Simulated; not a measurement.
# MnBiO3: which magnetic order is lowest, part 2 of 3

Does MnBiO3 prefer parallel or opposed moments?

Plane-wave spin-polarised DFT; first run at PBEsol with U = 4 eV on Mn d; each input names its own settings.

So far, largest site moment (μB): step 2 (run 1 (ferro ++++)) 3.41.

### Step 3. Start 2: antiferro q=(0,1/2,1/2) +−+−−+−+

Level of this step: PBEsol with U = 4 eV on Mn d; plane-wave spin-polarised DFT, collinear, default PAW files, self-consistent single point.

Wavevectors q are in fractions of the reciprocal vectors of the first cell as typed.

Opposed moments come next.

The shells start from the occupation matrices of the lowest run so far, in the hope that the orders share one orbital state.

The cell is doubled to 40 atoms to hold this order.

File input.yaml:

```yaml
crystal:
  lattice:
    - [4.7565, -2.79705, 0.0]
    - [9.513, 5.5941, 0.0]
    - [1.3327729247, 2.79705, 9.2208995718]
  atoms:
    - { symbol: Mn, position: [0.2144, 0.2678, 0.25], spin: 4.5 }
    - { symbol: Mn, position: [0.2144, 0.7678, 0.25], spin: -4.5 }
    - { symbol: Mn, position: [0.7856, 0.7322, 0.75], spin: 4.5 }
    - { symbol: Mn, position: [0.7856, 0.2322, 0.75], spin: -4.5 }
    - { symbol: Mn, position: [0.0, 0.0, 0.5], spin: -4.5 }
    - { symbol: Mn, position: [0.0, 0.5, 0.5], spin: 4.5 }
    - { symbol: Mn, position: [0.5, 0.0, 0.0], spin: -4.5 }
    - { symbol: Mn, position: [0.5, 0.5, 0.0], spin: 4.5 }
    - { symbol: Bi, position: [0.64497, 0.855085, 0.37326] }
    - { symbol: Bi, position: [0.64497, 0.355085, 0.37326] }
    - { symbol: Bi, position: [0.91657, 0.114145, 0.12674] }
    - { symbol: Bi, position: [0.91657, 0.614145, 0.12674] }
    - { symbol: Bi, position: [0.35503, 0.144915, 0.62674] }
    - { symbol: Bi, position: [0.35503, 0.644915, 0.62674] }
    - { symbol: Bi, position: [0.08343, 0.885855, 0.87326] }
    - { symbol: Bi, position: [0.08343, 0.385855, 0.87326] }
    - { symbol: O, position: [0.9227, 0.84635, 0.581] }
    - { symbol: O, position: [0.9227, 0.34635, 0.581] }
    - { symbol: O, position: [0.7263, 0.57915, 0.919] }
    - { symbol: O, position: [0.7263, 0.07915, 0.919] }
    - { symbol: O, position: [0.0773, 0.15365, 0.419] }
    - { symbol: O, position: [0.0773, 0.65365, 0.419] }
    - { symbol: O, position: [0.2737, 0.42085, 0.081] }
    - { symbol: O, position: [0.2737, 0.92085, 0.081] }
    - { symbol: O, position: [0.1, 0.928, 0.332] }
    - { symbol: O, position: [0.1, 0.428, 0.332] }
    - { symbol: O, position: [0.812, 0.366, 0.168] }
    - { symbol: O, position: [0.812, 0.866, 0.168] }
    - { symbol: O, position: [0.9, 0.072, 0.668] }
    - { symbol: O, position: [0.9, 0.572, 0.668] }
    - { symbol: O, position: [0.188, 0.634, 0.832] }
    - { symbol: O, position: [0.188, 0.134, 0.832] }
    - { symbol: O, position: [0.5799, 0.17305, 0.369] }
    - { symbol: O, position: [0.5799, 0.67305, 0.369] }
    - { symbol: O, position: [0.2849, 0.14455, 0.131] }
    - { symbol: O, position: [0.2849, 0.64455, 0.131] }
    - { symbol: O, position: [0.4201, 0.82695, 0.631] }
    - { symbol: O, position: [0.4201, 0.32695, 0.631] }
    - { symbol: O, position: [0.7151, 0.85545, 0.869] }
    - { symbol: O, position: [0.7151, 0.35545, 0.869] }
magnetization:
  spin_polarized: true
kpoints:
  mp_grid: { grid: [7, 4, 4] }
hamiltonian:
  xc: pbesol
  hubbard:
    occupation_matrices:
      a0_more:
        matrix:
          - [0.9896, -0.0133, 0.0, -0.0056, 0.0]
          - [-0.0133, 0.9595, 0.0, -0.0119, 0.0]
          - [0.0, 0.0, 0.7912, 0.0, 0.2185]
          - [-0.0056, -0.0119, 0.0, 0.9917, 0.0]
          - [0.0, 0.0, 0.2185, 0.0, 0.7592]
      a0_less:
        matrix:
          - [0.0783, 0.008, 0.0, 0.0143, 0.0]
          - [0.008, 0.1308, 0.0, 0.0195, 0.0]
          - [0.0, 0.0, 0.1403, 0.0, -0.0851]
          - [0.0143, 0.0195, 0.0, 0.0884, 0.0]
          - [0.0, 0.0, -0.0851, 0.0, 0.1482]
      a1_more:
        matrix:
          - [0.9896, -0.0133, 0.0, -0.0056, 0.0]
          - [-0.0133, 0.9595, 0.0, -0.0119, 0.0]
          - [0.0, 0.0, 0.7912, 0.0, 0.2185]
          - [-0.0056, -0.0119, 0.0, 0.9917, 0.0]
          - [0.0, 0.0, 0.2185, 0.0, 0.7592]
      a1_less:
        matrix:
          - [0.0783, 0.008, 0.0, 0.0143, 0.0]
          - [0.008, 0.1308, 0.0, 0.0195, 0.0]
          - [0.0, 0.0, 0.1403, 0.0, -0.0851]
          - [0.0143, 0.0195, 0.0, 0.0884, 0.0]
          - [0.0, 0.0, -0.0851, 0.0, 0.1482]
      a2_more:
        matrix:
          - [0.9322, 0.0857, 0.08, 0.0888, 0.0169]
          - [0.0857, 0.8662, -0.101, -0.1363, -0.0327]
          - [0.08, -0.101, 0.8832, -0.0973, -0.011]
          - [0.0888, -0.1363, -0.0973, 0.8519, -0.0376]
          - [0.0169, -0.0327, -0.011, -0.0376, 0.9807]
      a2_less:
        matrix:
          - [0.0858, -0.0246, -0.0347, -0.0331, -0.0081]
          - [-0.0246, 0.1259, 0.0302, 0.0593, 0.0094]
          - [-0.0347, 0.0302, 0.1364, 0.0209, -0.0172]
          - [-0.0331, 0.0593, 0.0209, 0.125, 0.024]
          - [-0.0081, 0.0094, -0.0172, 0.024, 0.0803]
      a3_more:
        matrix:
          - [0.9322, 0.0857, -0.08, 0.0888, -0.0169]
          - [0.0857, 0.8662, 0.101, -0.1363, 0.0327]
          - [-0.08, 0.101, 0.8832, 0.0973, -0.011]
          - [0.0888, -0.1363, 0.0973, 0.8519, 0.0376]
          - [-0.0169, 0.0327, -0.011, 0.0376, 0.9807]
      a3_less:
        matrix:
          - [0.0858, -0.0246, 0.0347, -0.0331, 0.0081]
          - [-0.0246, 0.1259, -0.0302, 0.0593, -0.0094]
          - [0.0347, -0.0302, 0.1364, -0.0209, -0.0172]
          - [-0.0331, 0.0593, -0.0209, 0.125, -0.024]
          - [0.0081, -0.0094, -0.0172, -0.024, 0.0803]
    sites:
      - { site: 0, l: d, u_eff: 4.0, starting_ns: [{ spin: up, occupation_matrix: a0_more }, { spin: down, occupation_matrix: a0_less }] }
      - { site: 1, l: d, u_eff: 4.0, starting_ns: [{ spin: up, occupation_matrix: a0_less }, { spin: down, occupation_matrix: a0_more }] }
      - { site: 2, l: d, u_eff: 4.0, starting_ns: [{ spin: up, occupation_matrix: a1_more }, { spin: down, occupation_matrix: a1_less }] }
      - { site: 3, l: d, u_eff: 4.0, starting_ns: [{ spin: up, occupation_matrix: a1_less }, { spin: down, occupation_matrix: a1_more }] }
      - { site: 4, l: d, u_eff: 4.0, starting_ns: [{ spin: up, occupation_matrix: a2_less }, { spin: down, occupation_matrix: a2_more }] }
      - { site: 5, l: d, u_eff: 4.0, starting_ns: [{ spin: up, occupation_matrix: a2_more }, { spin: down, occupation_matrix: a2_less }] }
      - { site: 6, l: d, u_eff: 4.0, starting_ns: [{ spin: up, occupation_matrix: a3_less }, { spin: down, occupation_matrix: a3_more }] }
      - { site: 7, l: d, u_eff: 4.0, starting_ns: [{ spin: up, occupation_matrix: a3_more }, { spin: down, occupation_matrix: a3_less }] }
scf:
  occupations: { method: fermi_dirac, width: 0.02 }
  lower_state_search: "off"
checkpoint:
  write: ground.run
  compress: false
  write_wavefunctions: false
  write_every: 100000
```

Run with:

```bash
$ dft run input.yaml --threads 32 --pin off --max-ram 143360MiB --backend cuda --events-out ev --progress --plain --runs-dir out
```

Numbers of over 12 decimals in the logs are rounded to 6 here.

Log:

```text
[...]
concurrent solve slots: 30 of 32 are kept, ahead of what memory takes: no pass of the eigensolver takes more rounds on 30
[...]
Crystal: 40 atoms, lattice volume = 490.706 Å³
Basis set: ecut = 420 eV, 9593 PW (Γ)
Bands: 252, of which v1, the nominal top of the filled ones, is band 192 counted from 1 (191 counted from 0)
Symmetry: 2 space group operations
[...]
k-points: 58 of 112
[...]
Starting moments: Σ|m| = 36 μB on 8 of 40 sites
Starting magnetic order: antiferromagnet; a translation exchanges its spin sublattices: spin-degenerate at every k-point
[...]
the translation (0, 0.5, 0) carries every atom to within crystal.symmetry.tolerance of an atom of its element with the starting moment reversed, but both spin channels are solved: the dense algebra is the device's
SCF iter   1: F=—  HF=-142343.497561 eV  |F-HF|=—  |Δ(HF+E_count)|=         —  Δρ=8.50e-2 (↑8.50e-2 ↓8.49e-2)  dr2=1.44e2  dr2_m=2.46e0  M=0.000 μB ∫|m|=31.475 μB  β_m=0.30  ethr=3.10e-3  ⟨swp⟩=5.4  Hψ=99088  notcnv=0  defer=2117
[...]
SCF iter   2: F=—  HF=-142328.112056 eV  |F-HF|=—  |Δ(HF+E_count)|=    1.54e1  Δρ=3.20e-2 (↑3.20e-2 ↓3.20e-2)  dr2=1.18e1  dr2_m=1.93e0  M=-0.000 μB ∫|m|=33.302 μB  β_m=0.30  ethr=3.10e-3  ⟨swp⟩=3.4  Hψ=57924  notcnv=0  defer=5900
[...]
spin=Collinear: Resta preconditioning applied to the charge; magnetization (m = ρ↑ − ρ↓) channel mixes plain (no charge-response kernel on spin).
SCF iter   3: F=—  HF=-142327.620911 eV  |F-HF|=—  |Δ(HF+E_count)|=   4.91e-1  Δρ=2.22e-2 (↑2.22e-2 ↓2.22e-2)  dr2=5.22e0  dr2_m=1.02e0  M=-0.000 μB ∫|m|=33.330 μB  β_m=0.30  ethr=3.06e-3  ⟨swp⟩=2.1  Hψ=34396  notcnv=0  defer=6218
[...]
SCF iter   5: F=—  HF=-142327.753414 eV  |F-HF|=—  |Δ(HF+E_count)|=   3.80e-1  Δρ=8.89e-3 (↑8.89e-3 ↓8.89e-3)  dr2=1.95e-1  dr2_m=2.96e-1  M=0.000 μB ∫|m|=33.425 μB  β_m=0.30  ethr=1.69e-4  ⟨swp⟩=4.7  Hψ=36969  notcnv=0  defer=6280
[...]
SCF iter  10: F=—  HF=-142328.111392 eV  |F-HF|=—  |Δ(HF+E_count)|=   1.28e-3  Δρ=2.39e-4 (↑2.39e-4 ↓2.39e-4)  dr2=7.54e-4  dr2_m=5.68e-5  M=0.000 μB ∫|m|=33.247 μB  β_m=0.60  ethr=2.62e-7  ⟨swp⟩=2.5  Hψ=45551  notcnv=0  defer=6324
[...]
SCF iter  13: F=—  HF=-142328.112156 eV  |F-HF|=—  |Δ(HF+E_count)|=   2.43e-6  Δρ=1.06e-5 (↑1.06e-5 ↓1.06e-5)  dr2=1.41e-6  dr2_m=1.13e-7  M=-0.000 μB ∫|m|=33.234 μB  β_m=0.67  ethr=5.14e-9  ⟨swp⟩=2.0  Hψ=36802  notcnv=0  defer=6326
[...]
SCF iter  15: F=-142328.112156 eV  HF=-142328.112156 eV  |F-HF|=2.82e-8  |Δ(HF+E_count)|=   2.65e-8  Δρ=2.16e-6 (↑2.16e-6 ↓2.16e-6)  dr2=4.94e-8  dr2_m=7.56e-9  M=0.000 μB ∫|m|=33.233 μB  ethr=2.60e-11  ⟨swp⟩=3.0  Hψ=52270  notcnv=0
SCF 1 converged in 15 iterations: F = -142328.112156 eV  dr2 = 4.94e-8
[...]
SCF converged after 15 iterations
Magnetization: 0.0000 μB (192.0000 up, 192.0000 down)
Absolute magnetization: 33.2947 μB (∫|ρ↑−ρ↓|, with the PAW one-centre terms)
[...]
Per-site moments (μB) at R_I (Å): [(3.285128, 0.791609), (-3.285128, 0.791609), (3.285128, 0.791609), (-3.285128, 0.791609), (-3.322459, 0.792895), (3.322459, 0.792895), (-3.411147, 0.792895), (3.411147, 0.792895), (-0.00188653, 0.914111), (0.00188653, 0.914111), (-0.00288125, 0.914111), (0.00288126, 0.914111), (-0.00188653, 0.914111), (0.00188653, 0.914111), (-0.00288125, 0.914111), (0.00288125591 [...]
Free energy (F): -142328.112156 eV
[...]
Internal energy: -142328.112156 eV  (E = F + TS)
E sigma→0 (E₀):  -142328.112156 eV
Fermi energy:    11.842711 eV
[...]
--- Specified on-site occupations, and those of the state reported ---
  electrons in the specified blocks: 40.5792 specified, 40.5677 found
  site 5 (l=d) ↑: largest change of an orbital's occupation 0.0839; electrons 4.5142 specified, 4.4581 found; spectral distance 0.0839
  site 4 (l=d) ↓: largest change of an orbital's occupation 0.0839; electrons 4.5142 specified, 4.4581 found; spectral distance 0.0839
[...]
and 8 further, of a largest change up to 0.0279
Occupation matrices written to <dir>
```

Run time: 8.5 s. Hardware: 1 × NVIDIA GB200 with 32 threads of Arm Neoverse V2, shared host; peak memory 3.7 GiB.

Site moment by element, in μB:

```tsv
element	atoms	mean	spread (r.m.s.)	least	largest
Mn	8	0.00	3.33	-3.41	3.41
Bi	8	0.00	0.00	0.00	0.00
O	24	0.00	0.04	-0.06	0.06
```

The atoms farthest from the mean of their element:

```tsv
atom	x, y, z (Å)	site moment (μB)
Mn7	2.38, -1.40, 0.00	-3.41
Mn8	7.13, 1.40, 0.00	3.41
Mn5	0.67, 1.40, 4.61	-3.32
Mn6	5.42, 4.20, 4.61	3.32
Mn4	6.95, 1.20, 6.92	-3.29
Mn3	11.70, 4.00, 6.92	3.29
Mn2	8.66, 4.39, 2.31	-3.29
Mn1	3.90, 1.60, 2.31	3.29
```

The run ends antiferromagnetic, with moments up to 3.41 μB, 13.8 meV an atom above the first run in free energy.

### Step 4. Start 3: antiferro q=(1/2,1/2,1/2) +−+−+−−+

A self-consistent run from these starting moments shows which magnetic state they lead to.

To compare like with like, the orbital state of the lowest run so far is carried over.

This order needs a doubled cell of 40 atoms.

This run holds the same structure in another cell (a 5.518 → 11.036 Å, b 11.036 → 9.513 Å, α 74.7 → 82.1°, β 91.6 → 74.7°, γ 60.9 → 30.5°).

File input.yaml:

```yaml
crystal:
  lattice:
    - [9.513, -5.5941, 0.0]
    - [9.513, 0.0, 0.0]
    - [1.3327729247, -2.79705, 9.2208995718]
  atoms:
    - { symbol: Mn, position: [0.5894, 0.7856, 0.25], spin: 4.5 }
    - { symbol: Mn, position: [0.0894, 0.7856, 0.25], spin: -4.5 }
    - { symbol: Mn, position: [0.9106, 0.2144, 0.75], spin: 4.5 }
    - { symbol: Mn, position: [0.4106, 0.2144, 0.75], spin: -4.5 }
    - { symbol: Mn, position: [0.5, 0.5, 0.5], spin: 4.5 }
    - { symbol: Mn, position: [0.0, 0.5, 0.5], spin: -4.5 }
    - { symbol: Mn, position: [0.25, 0.0, 0.0], spin: -4.5 }
    - { symbol: Mn, position: [0.75, 0.0, 0.0], spin: 4.5 }
    - { symbol: Bi, position: [0.09414, 0.08343, 0.37326] }
    - { symbol: Bi, position: [0.59414, 0.08343, 0.37326] }
    - { symbol: Bi, position: [0.2174, 0.35503, 0.12674] }
    - { symbol: Bi, position: [0.7174, 0.35503, 0.12674] }
    - { symbol: Bi, position: [0.40586, 0.91657, 0.62674] }
    - { symbol: Bi, position: [0.90586, 0.91657, 0.62674] }
    - { symbol: Bi, position: [0.2826, 0.64497, 0.87326] }
    - { symbol: Bi, position: [0.7826, 0.64497, 0.87326] }
    - { symbol: O, position: [0.034, 0.2737, 0.581] }
    - { symbol: O, position: [0.534, 0.2737, 0.581] }
    - { symbol: O, position: [0.865, 0.0773, 0.919] }
    - { symbol: O, position: [0.365, 0.0773, 0.919] }
    - { symbol: O, position: [0.466, 0.7263, 0.419] }
    - { symbol: O, position: [0.966, 0.7263, 0.419] }
    - { symbol: O, position: [0.635, 0.9227, 0.081] }
    - { symbol: O, position: [0.135, 0.9227, 0.081] }
    - { symbol: O, position: [0.79, 0.188, 0.332] }
    - { symbol: O, position: [0.29, 0.188, 0.332] }
    - { symbol: O, position: [0.872, 0.9, 0.168] }
    - { symbol: O, position: [0.372, 0.9, 0.168] }
    - { symbol: O, position: [0.71, 0.812, 0.668] }
    - { symbol: O, position: [0.21, 0.812, 0.668] }
    - { symbol: O, position: [0.628, 0.1, 0.832] }
    - { symbol: O, position: [0.128, 0.1, 0.832] }
    - { symbol: O, position: [0.7479, 0.7151, 0.369] }
    - { symbol: O, position: [0.2479, 0.7151, 0.369] }
    - { symbol: O, position: [0.8669, 0.4201, 0.131] }
    - { symbol: O, position: [0.3669, 0.4201, 0.131] }
    - { symbol: O, position: [0.7521, 0.2849, 0.631] }
    - { symbol: O, position: [0.2521, 0.2849, 0.631] }
    - { symbol: O, position: [0.6331, 0.5799, 0.869] }
    - { symbol: O, position: [0.1331, 0.5799, 0.869] }
magnetization:
  spin_polarized: true
kpoints:
  mp_grid: { grid: [6, 7, 4] }
hamiltonian:
  xc: pbesol
  hubbard:
    occupation_matrices:
      a0_more:
        matrix:
          - [0.9896, -0.0133, 0.0, -0.0056, 0.0]
          - [-0.0133, 0.9595, 0.0, -0.0119, 0.0]
          - [0.0, 0.0, 0.7912, 0.0, 0.2185]
          - [-0.0056, -0.0119, 0.0, 0.9917, 0.0]
          - [0.0, 0.0, 0.2185, 0.0, 0.7592]
      a0_less:
        matrix:
          - [0.0783, 0.008, 0.0, 0.0143, 0.0]
          - [0.008, 0.1308, 0.0, 0.0195, 0.0]
          - [0.0, 0.0, 0.1403, 0.0, -0.0851]
          - [0.0143, 0.0195, 0.0, 0.0884, 0.0]
          - [0.0, 0.0, -0.0851, 0.0, 0.1482]
      a1_more:
        matrix:
          - [0.9896, -0.0133, 0.0, -0.0056, 0.0]
          - [-0.0133, 0.9595, 0.0, -0.0119, 0.0]
          - [0.0, 0.0, 0.7912, 0.0, 0.2185]
          - [-0.0056, -0.0119, 0.0, 0.9917, 0.0]
          - [0.0, 0.0, 0.2185, 0.0, 0.7592]
      a1_less:
        matrix:
          - [0.0783, 0.008, 0.0, 0.0143, 0.0]
          - [0.008, 0.1308, 0.0, 0.0195, 0.0]
          - [0.0, 0.0, 0.1403, 0.0, -0.0851]
          - [0.0143, 0.0195, 0.0, 0.0884, 0.0]
          - [0.0, 0.0, -0.0851, 0.0, 0.1482]
      a2_more:
        matrix:
          - [0.9322, 0.0857, 0.08, 0.0888, 0.0169]
          - [0.0857, 0.8662, -0.101, -0.1363, -0.0327]
          - [0.08, -0.101, 0.8832, -0.0973, -0.011]
          - [0.0888, -0.1363, -0.0973, 0.8519, -0.0376]
          - [0.0169, -0.0327, -0.011, -0.0376, 0.9807]
      a2_less:
        matrix:
          - [0.0858, -0.0246, -0.0347, -0.0331, -0.0081]
          - [-0.0246, 0.1259, 0.0302, 0.0593, 0.0094]
          - [-0.0347, 0.0302, 0.1364, 0.0209, -0.0172]
          - [-0.0331, 0.0593, 0.0209, 0.125, 0.024]
          - [-0.0081, 0.0094, -0.0172, 0.024, 0.0803]
      a3_more:
        matrix:
          - [0.9322, 0.0857, -0.08, 0.0888, -0.0169]
          - [0.0857, 0.8662, 0.101, -0.1363, 0.0327]
          - [-0.08, 0.101, 0.8832, 0.0973, -0.011]
          - [0.0888, -0.1363, 0.0973, 0.8519, 0.0376]
          - [-0.0169, 0.0327, -0.011, 0.0376, 0.9807]
      a3_less:
        matrix:
          - [0.0858, -0.0246, 0.0347, -0.0331, 0.0081]
          - [-0.0246, 0.1259, -0.0302, 0.0593, -0.0094]
          - [0.0347, -0.0302, 0.1364, -0.0209, -0.0172]
          - [-0.0331, 0.0593, -0.0209, 0.125, -0.024]
          - [0.0081, -0.0094, -0.0172, -0.024, 0.0803]
    sites:
      - { site: 0, l: d, u_eff: 4.0, starting_ns: [{ spin: up, occupation_matrix: a0_more }, { spin: down, occupation_matrix: a0_less }] }
      - { site: 1, l: d, u_eff: 4.0, starting_ns: [{ spin: up, occupation_matrix: a0_less }, { spin: down, occupation_matrix: a0_more }] }
      - { site: 2, l: d, u_eff: 4.0, starting_ns: [{ spin: up, occupation_matrix: a1_more }, { spin: down, occupation_matrix: a1_less }] }
      - { site: 3, l: d, u_eff: 4.0, starting_ns: [{ spin: up, occupation_matrix: a1_less }, { spin: down, occupation_matrix: a1_more }] }
      - { site: 4, l: d, u_eff: 4.0, starting_ns: [{ spin: up, occupation_matrix: a2_more }, { spin: down, occupation_matrix: a2_less }] }
      - { site: 5, l: d, u_eff: 4.0, starting_ns: [{ spin: up, occupation_matrix: a2_less }, { spin: down, occupation_matrix: a2_more }] }
      - { site: 6, l: d, u_eff: 4.0, starting_ns: [{ spin: up, occupation_matrix: a3_less }, { spin: down, occupation_matrix: a3_more }] }
      - { site: 7, l: d, u_eff: 4.0, starting_ns: [{ spin: up, occupation_matrix: a3_more }, { spin: down, occupation_matrix: a3_less }] }
scf:
  occupations: { method: fermi_dirac, width: 0.02 }
  lower_state_search: "off"
checkpoint:
  write: ground.run
  compress: false
  write_wavefunctions: false
  write_every: 100000
```

Log:

```text
[...]
Crystal: 40 atoms, lattice volume = 490.706 Å³
Basis set: ecut = 420 eV, 9611 PW (Γ)
Bands: 252, of which v1, the nominal top of the filled ones, is band 192 counted from 1 (191 counted from 0)
Symmetry: 1 space group operations
[...]
k-points: 86 of 168 (time reversal used)
[...]
Free energy (F): -142328.155280 eV
[...]
Internal energy: -142328.155280 eV  (E = F + TS)
E sigma→0 (E₀):  -142328.155280 eV
Fermi energy:    11.958471 eV
[...]
--- Specified on-site occupations, and those of the state reported ---
  electrons in the specified blocks: 40.5792 specified, 40.5691 found
[...]
and 8 further, of a largest change up to 0.0399
Occupation matrices written to <dir>
[key lines of the parts left out:]
SCF converged after 15 iterations
Magnetization: 0.0000 μB (192.0000 up, 192.0000 down)
```

Run time: 20 s. Hardware: 1 × NVIDIA GB200 with 32 threads; peak memory 4.7 GiB; 4.4 min of CPU time.

Site moment by element, in μB:

```tsv
element	atoms	mean	spread (r.m.s.)	least	largest
Mn	8	0.00	3.33	-3.39	3.39
Bi	8	0.00	0.00	0.00	0.00
O	24	0.00	0.03	-0.06	0.06
```

The atoms farthest from the mean of their element:

```tsv
atom	x, y, z (Å)	site moment (μB)
Mn7	2.38, -1.40, 0.00	-3.39
Mn8	7.13, -4.20, 0.00	3.39
Mn5	10.18, -4.20, 4.61	3.35
Mn6	5.42, -1.40, 4.61	-3.35
Mn3	11.70, -7.19, 6.92	3.32
Mn4	6.95, -4.39, 6.92	-3.32
Mn1	13.41, -4.00, 2.31	3.24
Mn2	8.66, -1.20, 2.31	-3.24
```

The run ends antiferromagnetic, with moments up to 3.39 μB, 12.7 meV an atom above the first run in free energy.

[end of part 2 of 3]

[Logs and program files are shortened in this print: banners, set-up blocks, solver, clock and traceback lines can be left out without a mark of their own.]

[Logs are printed without paths, hosts, clocks, repeated set-up lines and the standing remarks that a program may print on its own settings, such as how far it seeks lower states.]

[Hosts, paths, dates, database ids (printed as entryN), source tags and the programs' standing remarks are cut or masked in the printed files.]

[Where a cell is said to come from a database of computed structures, the database is the Materials Project.]
